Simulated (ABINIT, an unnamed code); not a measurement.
# How the form of the self-energy moves the gap of MgS (Niningerite), part 2 of 2

Wanted: the gap of MgS (Niningerite) under several approximations, with cost.

ABINIT 10.8.3.22 (patched build); LDA and many-body steps on it, plane waves. Known limits of the many-body steps: not at the basis limit; coarse k mesh.

So far. Step 5 (G0W0, von der Linden-Horsch plasmon pole): Against G0W0 in ABINIT (4×4×4 mesh, 50 bands, screening to 141.5 eV, Godby-Needs plasmon pole), the gap moves by +0.049 eV. Step 6 (G0W0, Hybertsen-Louie plasmon pole): Against G0W0 in ABINIT (4×4×4 mesh, 50 bands, screening to 141.5 eV, Godby-Needs plasmon pole), the gap moves by −0.458 eV.

### Step 7. One-shot COHSEX

This step: one-shot COHSEX on LDA, plane waves, norm-conserving pseudopotentials.

run.abi reads:

```
acell 3*1.0 Angstrom
rprim 
  0.000000000000 2.601650000000 2.601650000000
  2.601650000000 0.000000000000 2.601650000000
  2.601650000000 2.601650000000 0.000000000000
ntypat 2
znucl 12 16
natom 2
typat 1 2
xred 
  0.000000000000 0.000000000000 0.000000000000
  0.500000000000 0.500000000000 0.500000000000
pp_dirpath "pseudos"
pseudos "Mg.upf, S.upf"
ecut 38
ngkpt 4 4 4
nshiftk 1
shiftk 0 0 0
kptopt 1
chksymbreak 0
istwfk *1
occopt 1
irdwfk 1
optdriver 4
nband 50
gwcalctyp 7
ecutsigx 38
symsigma 1
nkptgw 2
kptgw 
  0.0000000000 0.0000000000 0.0000000000
  0.5000000000 0.5000000000 0.0000000000
bdgw 
  6 12
  7 10
ecuteps 5.2
irdscr 1
indata_prefix "in"
outdata_prefix "out"
tmpdata_prefix "tmp"
```

On the command line:

```
abinit run.abi > log
```

Numbers of over 12 decimals in the logs are rounded to 6 here.

The log of the run:

```text
.Version 10.8.3.22 of ABINIT. v10.8.2 released Aug 2026.

 Symmetries : space group Fm -3 m (#225); Bravais cF (face-center cubic)
[... echo of the input left out ...]
== DATASET  1 ==================================================================
-   mpi_nproc: 1, omp_nthreads: -1 (-1 if OMP is not activated)

--- !DatasetInfo
iteration_state: {dtset: 1, }
dimensions: {natom: 2, nkpt: 8, mband: 50, nsppol: 1, nspinor: 1, nspden: 1, mpw: 2698, }
cutoff_energies: {ecut:  38.0, pawecutdg:  -1.0, }
[...]
Band     E0 <VxcDFT>   SigX SigC(E0)      Z dSigC/dE  Sig(E)    E-E0       E
[...]
9   6.683 -10.852  -6.192  -5.037   1.000   0.000 -11.228  -0.377   6.306
       10   8.392  -8.957  -4.414  -5.240   1.000   0.000  -9.654  -0.697   7.695

== END DATASET(S) ==============================================================
================================================================================

 -outvars: echo values of variables after computation  --------
           etotal      0.0000000000E+00
            nband          50
             nkpt           8
          spgroup         225
 [... the other variables as echoed above ...]

 Calculation completed.
```

This step gave:

- quasiparticle gap on the points computed: 5.438 eV
- starting gap on the mesh: 2.559 eV
- k of the valence top: 0, 0, 0
- k of the conduction bottom: 0.5, 0.5, 0
- least direct quasiparticle gap on the computed points: 6.110 eV

Against G0W0 in ABINIT (4×4×4 mesh, 50 bands, screening to 141.5 eV, Godby-Needs plasmon pole), the gap moves by +1.136 eV.

### Step 8. One-shot Hartree-Fock

This step: one-shot Hartree-Fock on LDA, plane waves, norm-conserving pseudopotentials.

run.abi, as its differences from that of step 7:

```diff
@@ -24,4 +24,4 @@
 optdriver 4
-nband 50
-gwcalctyp 7
+nband 12
+gwcalctyp 5
 ecutsigx 38
@@ -35,4 +35,4 @@
   7 10
-ecuteps 5.2
-irdscr 1
+ixc_sigma 40
+fftgw 31
 indata_prefix "in"
```

On the command line:

```
abinit run.abi > log
```

The log of the run:

```text
.Version 10.8.3.22 of ABINIT. v10.8.2 released Aug 2026.

 Symmetries : space group Fm -3 m (#225); Bravais cF (face-center cubic)
[... echo of the input left out ...]
== DATASET  1 ==================================================================
-   mpi_nproc: 1, omp_nthreads: -1 (-1 if OMP is not activated)

--- !DatasetInfo
iteration_state: {dtset: 1, }
dimensions: {natom: 2, nkpt: 8, mband: 12, nsppol: 1, nspinor: 1, nspden: 1, mpw: 2698, }
cutoff_energies: {ecut:  38.0, pawecutdg:  -1.0, }
[...]
Band     E0 <VxcDFT>   SigX SigC(E0)      Z dSigC/dE  Sig(E)    E-E0       E
[...]
9   6.683 -10.852  -6.192   0.000   1.000   0.000  -6.192   4.660  11.343
       10   8.392  -8.957  -4.414   0.000   1.000   0.000  -4.414   4.543  12.935

== END DATASET(S) ==============================================================
================================================================================

 -outvars: echo values of variables after computation  --------
           etotal      0.0000000000E+00
            nband          12
             nkpt           8
          spgroup         225
 [... the other variables as echoed above ...]

 Calculation completed.
```

Numbers from this step:

```
quasiparticle gap on the points computed              : 10.32 eV
starting gap on the mesh                              : 2.559 eV
k of the valence top                                  : 0, 0, 0
k of the conduction bottom                            : 0.5, 0.5, 0
least direct quasiparticle gap on the computed points : 11.49 eV
```

Against G0W0 in ABINIT (4×4×4 mesh, 50 bands, screening to 141.5 eV, Godby-Needs plasmon pole), the gap moves by +6.015 eV.

### Step 9. Screening, 4×4×4 mesh, 50 bands, screening to 141.5 eV

This step: RPA screening on LDA, plane waves, norm-conserving pseudopotentials.

run.abi, as its differences from that of step 8:

```diff
@@ -23,16 +23,14 @@
 irdwfk 1
-optdriver 4
-nband 12
-gwcalctyp 5
-ecutsigx 38
-symsigma 1
-nkptgw 2
-kptgw 
-  0.0000000000 0.0000000000 0.0000000000
-  0.5000000000 0.5000000000 0.0000000000
-bdgw 
-  6 12
-  7 10
-ixc_sigma 40
-fftgw 31
+optdriver 3
+nband 50
+ecuteps 5.2
+inclvkb 2
+awtr 1
+symchi 1
+gwcalctyp 2
+nfreqre 16
+freqremax 40 eV
+nfreqim 8
+spmeth 1
+nomegasf 120
 indata_prefix "in"
```

On the command line:

```
abinit run.abi > log
```

The log of the run:

```text
.Version 10.8.3.22 of ABINIT. v10.8.2 released Aug 2026.

 Symmetries : space group Fm -3 m (#225); Bravais cF (face-center cubic)
[... echo of the input left out ...]
== DATASET  1 ==================================================================
-   mpi_nproc: 1, omp_nthreads: -1 (-1 if OMP is not activated)

--- !DatasetInfo
iteration_state: {dtset: 1, }
dimensions: {natom: 2, nkpt: 8, mband: 50, nsppol: 1, nspinor: 1, nspden: 1, mpw: 2698, }
cutoff_energies: {ecut:  38.0, pawecutdg:  -1.0, }
electrons: {nelect:   1.60000000E+01, charge:   0.00000000E+00, occopt:   1.00000000E+00, tsmear:   1.00000000E-02, }

 SCREENING: Calculation of the susceptibility and dielectric matrices

 Based on a program developped by R.W. Godby, V. Olevano, G. Onida, and L. Reining.
 Incorporated in ABINIT by V. Olevano, G.-M. Rignanese, and M. Torrent.
.Using double precision arithmetic ; gwpc =  8

[... cell and pseudopotentials left out ...]
--------------------------------------------------------------------------------

 ==== K-mesh for the wavefunctions ====
 Number of points in the irreducible wedge :     8
[... list of points left out ...]
 Together with 48 symmetry operations and time-reversal symmetry
 yields    64 points in the full Brillouin Zone.

 ==== Q-mesh for the screening function ====
 Number of points in the irreducible wedge :     8
[... list of points left out ...]
 Together with 48 symmetry operations and time-reversal symmetry
 yields    64 points in the full Brillouin Zone.

 setmesh: FFT mesh size selected  =    27x   27x   27
          total number of points  =        19683

 vcoul_init : cutoff-mode = AUXILIARY_FUNCTION
 q-points for optical limit:   1
     1)      0.000010    0.000020    0.000030

- screening: taking advantage of time-reversal symmetry
- Maximum band index for partially occupied states nbvw = 8
- Remaining bands to be divided among processors   nbcw = 42
- Number of bands treated by each node ~42

 Number of electrons calculated from density =   16.0000; Expected =   16.0000
 average of density, n =  0.067320
 r_s =    1.5249
 omega_plasma =   25.0282 [eV]

 calculating chi0 at frequencies [eV] :
  1    0.000000E+00    0.000000E+00
  2    2.666667E+00    0.000000E+00
  3    5.333333E+00    0.000000E+00
[...]
23    0.000000E+00    6.374238E+01
 24    0.000000E+00    8.974996E+01

--------------------------------------------------------------------------------
  q-point number  1        q = ( 0.000000, 0.000000, 0.000000) [r.l.u.]
--------------------------------------------------------------------------------
[... chi0 elements left out ...]
  [... further frequencies ...]

 No. of calculated frequencies >  15, stop printing
 For q-point:  0.000010 0.000020 0.000030
  dielectric constant =   6.5985
  dielectric constant without local fields =   7.6060

  Average fulfillment of the sum rule on Im[epsilon] for q-point    1 :     48.43  [%]
[... wings left out ...]
  q-point number  2        q = ( 0.250000, 0.000000, 0.000000) [r.l.u.]
--------------------------------------------------------------------------------
[... chi0 elements left out ...]
  [... further frequencies ...]

 No. of calculated frequencies >  15, stop printing
  Average fulfillment of the sum rule on Im[epsilon] for q-point    2 :     58.71  [%]

 [... 6 further q-points ...]
```

Numbers from this step:

```yaml
eps_infinity_with_local_fields_on_this_mesh_along_the_program_s_q_direction: 6.598
the_same_without_local_fields: 7.606
plasma_frequency: 25.03 eV
plane_waves_in_the_screening_matrix: 137
```

### Step 10. G0W0, contour deformation

This step: G0W0 on LDA, plane waves, norm-conserving pseudopotentials.

run.abi, as its differences from that of step 9:

```diff
@@ -23,14 +23,16 @@
 irdwfk 1
-optdriver 3
+optdriver 4
 nband 50
+gwcalctyp 2
+ecutsigx 38
+symsigma 1
+nkptgw 2
+kptgw 
+  0.0000000000 0.0000000000 0.0000000000
+  0.5000000000 0.5000000000 0.0000000000
+bdgw 
+  6 12
+  7 10
 ecuteps 5.2
-inclvkb 2
-awtr 1
-symchi 1
-gwcalctyp 2
-nfreqre 16
-freqremax 40 eV
-nfreqim 8
-spmeth 1
-nomegasf 120
+irdscr 1
 indata_prefix "in"
```

On the command line:

```
abinit run.abi > log
```

The log of the run:

```text
.Version 10.8.3.22 of ABINIT. v10.8.2 released Aug 2026.

 Symmetries : space group Fm -3 m (#225); Bravais cF (face-center cubic)
[... echo of the input left out ...]
== DATASET  1 ==================================================================
-   mpi_nproc: 1, omp_nthreads: -1 (-1 if OMP is not activated)

--- !DatasetInfo
iteration_state: {dtset: 1, }
dimensions: {natom: 2, nkpt: 8, mband: 50, nsppol: 1, nspinor: 1, nspden: 1, mpw: 2698, }
cutoff_energies: {ecut:  38.0, pawecutdg:  -1.0, }
[...]
Band     E0 <VxcDFT>   SigX SigC(E0)      Z dSigC/dE  Sig(E)    E-E0       E
[...]
10   8.392  -8.957  -4.414  -3.637   0.809  -0.236  -8.224   0.733   9.125
       10   0.000   0.000   0.000  -0.000   0.000   0.000  -0.000  -0.000  -0.000

== END DATASET(S) ==============================================================
================================================================================

 -outvars: echo values of variables after computation  --------
           etotal      0.0000000000E+00
            nband          50
             nkpt           8
          spgroup         225
 [... the other variables as echoed above ...]

 Calculation completed.
```

This step gave:

| Property | Result |
| --- | --- |
| G0W0 gap on the points computed | 4.299 eV |
| starting gap on the mesh | 2.559 eV |
| k of the valence top | 0, 0, 0 |
| k of the conduction bottom | 0.5, 0.5, 0 |
| least direct G0W0 gap on the computed points | 5.096 eV |

Against G0W0 in ABINIT (4×4×4 mesh, 50 bands, screening to 141.5 eV, Godby-Needs plasmon pole), the gap moves by −0.003 eV.

### Step 11. Side by side

| run | mesh | bands | screening cutoff (eV) | DFT gap (eV) | gap on the mesh (eV) | direct (eV) | ε∞ used |
| --- | --- | --- | --- | --- | --- | --- | --- |
| G0W0, Godby-Needs plasmon pole | 4×4×4 | 50 | 141.5 | 2.559 | 4.302 | 5.109 | 6.53 |
| G0W0, von der Linden-Horsch plasmon pole | 4×4×4 | 50 | 141.5 | 2.559 | 4.351 | 5.176 | 6.53 |
| G0W0, Hybertsen-Louie plasmon pole | 4×4×4 | 50 | 141.5 | 2.559 | 3.844 | 4.893 | 6.53 |
| one-shot COHSEX | 4×4×4 | 50 | 141.5 | 2.559 | 5.438 | 6.110 | 6.53 |
| one-shot Hartree-Fock | 4×4×4 | - | - | 2.559 | 10.317 | 11.487 | - |
| G0W0, contour deformation | 4×4×4 | 50 | 141.5 | 2.559 | 4.299 | 5.096 | 6.60 |

### Step 12. What came out

```json
{
  "G0W0, Godby-Needs plasmon pole": "4.302 eV",
  "G0W0, von der Linden-Horsch plasmon pole": "4.351 eV",
  "G0W0, Hybertsen-Louie plasmon pole": "3.844 eV",
  "one-shot COHSEX": "5.438 eV",
  "one-shot Hartree-Fock": "10.317 eV",
  "G0W0, contour deformation": "4.299 eV",
  "known limits": "not at the basis limit; coarse k mesh"
}
```

What this shows: G0W0, von der Linden-Horsch plasmon pole: +0.049 eV against G0W0, Godby-Needs plasmon pole. G0W0, Hybertsen-Louie plasmon pole: −0.458 eV against G0W0, Godby-Needs plasmon pole. One-shot COHSEX: +1.136 eV against G0W0, Godby-Needs plasmon pole. One-shot Hartree-Fock: +6.015 eV against G0W0, Godby-Needs plasmon pole. G0W0, contour deformation: −0.003 eV against G0W0, Godby-Needs plasmon pole. Bare exchange alone opens the gap to 10.32 eV; against G0W0, correlation takes back 6.02 eV. Static COHSEX lies above G0W0: it lacks the factor Z and overstates the Coulomb hole of the filled states. Bands and cutoff are finite, so the gap is not at the basis limit. The miss can reach some tenths of an eV and take either sign; the mesh is an error of its own. In the G0W0 runs levels were corrected at 2 k points alone, so a gap called «on the mesh» is the least over those, and an edge elsewhere would be missed. The 4×4×4 mesh is coarse for this cell, which bears on the long-range parts of exchange and screening.

[Paths, hosts, dates, memory and timing lines, banners, echoed tables and standing remarks are left out of the program output.]

[Logs are printed without paths, hosts, clocks, repeated set-up lines and the standing remarks that a program may print on its own settings, such as how far it seeks lower states.]

[Runs of the session that timed out or met a known fault of the program may be left out.]

[Hosts, paths, dates, database ids (printed as entryN), source tags and the programs' standing remarks are cut or masked in the printed files.]

[G0W0 gaps are taken among the corrected bands and points alone; a level outside them can change the order at an edge.]

[Where the unnamed code stands beside ABINIT at settings called matched, ABINIT's density can come from a denser mesh and the files from another edition; pairs whose starting gaps differed by over 0.03 eV were left out, so agreement reads better than it is.]
